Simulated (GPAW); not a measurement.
AlP (F-43m): refractive index against wavelength

The refractive index of AlP (F-43m) below the direct gap (3.16 eV on the mesh) is read from one computed spectrum, n = √(Re ε).

Cell: a, b, c = 3.854, 3.854, 3.854 Å (primitive vectors), 2 atoms.

Method: GPAW 26.7.0, LDA, RPA, k-mesh 16×16×16, local fields up to 50 eV, Lorentzian half width 0.15 eV.

Launch of the response step: `OMP_NUM_THREADS=1 python df.py`. The run took 64 s, its band step included, on 1 thread of Arm Neoverse V1 (shared host).

```
wavelength (nm)  photon energy E (eV)       n
           2000                 0.620  2.8444
           1550                 0.800  2.8585
           1310                 0.946       ?
           1064                 1.165  2.9000
            850                 1.459  2.9475
            700                 1.771  3.0153
            633                 1.959  3.0666
```

In the single-oscillator model n² − 1 = E₀E_d/(E₀² − E²), so 1/(n² − 1) = E₀/E_d − E²/(E₀E_d) is linear in E².

Working, on the rows shown:

| x = E² (eV²) | y = 1/(n² − 1) |
| --- | --- |
| 0.384302 | 0.141032 |
| 0.639837 | 0.13945 |
| 1.35784 | 0.134953 |
| 2.12762 | 0.130077 |
| 3.13716 | 0.123578 |
| 3.83641 | 0.11899 |

Means: x̄ = 1.9139, ȳ = 0.13135. Σ(x − x̄)(y − ȳ) = -0.06067, Σ(x − x̄)² = 9.51. Slope = -0.06067 / 9.51 = -0.00638; intercept = ȳ − slope · x̄ = 0.14356. Turned back into n, the line misses the rows shown by at most 0.001.

Problem. Fill in the last column of the withheld row.

Solution. At x = 0.89576 the line gives y = 0.13784, that is 2.8731. The run gave 2.8730, so the interpolation is off by 9.7e-05, 0.0 % of the range in the table.

Refitted with all rows, the slope is -0.006381 and the intercept 0.14356. These give E₀ = √(intercept/−slope) = 4.74 eV and E_d = E₀/intercept = 33.0 eV; E₀ is 1.5 times the direct gap. The electronic limit at long wavelengths, without lattice vibrations, is n = √(1 + 1/intercept) = 2.822. The cell comes from an older database entry, whose edges can be off by a per cent or so. Excitons are left out; LDA gaps are as a rule too small. The values come from a sum over the points of one k-mesh and carry its error, which grows as the direct gap shrinks.

[Logs are printed without paths, hosts, clocks, repeated set-up lines and the standing remarks that a program may print on its own settings, such as how far it seeks lower states.]
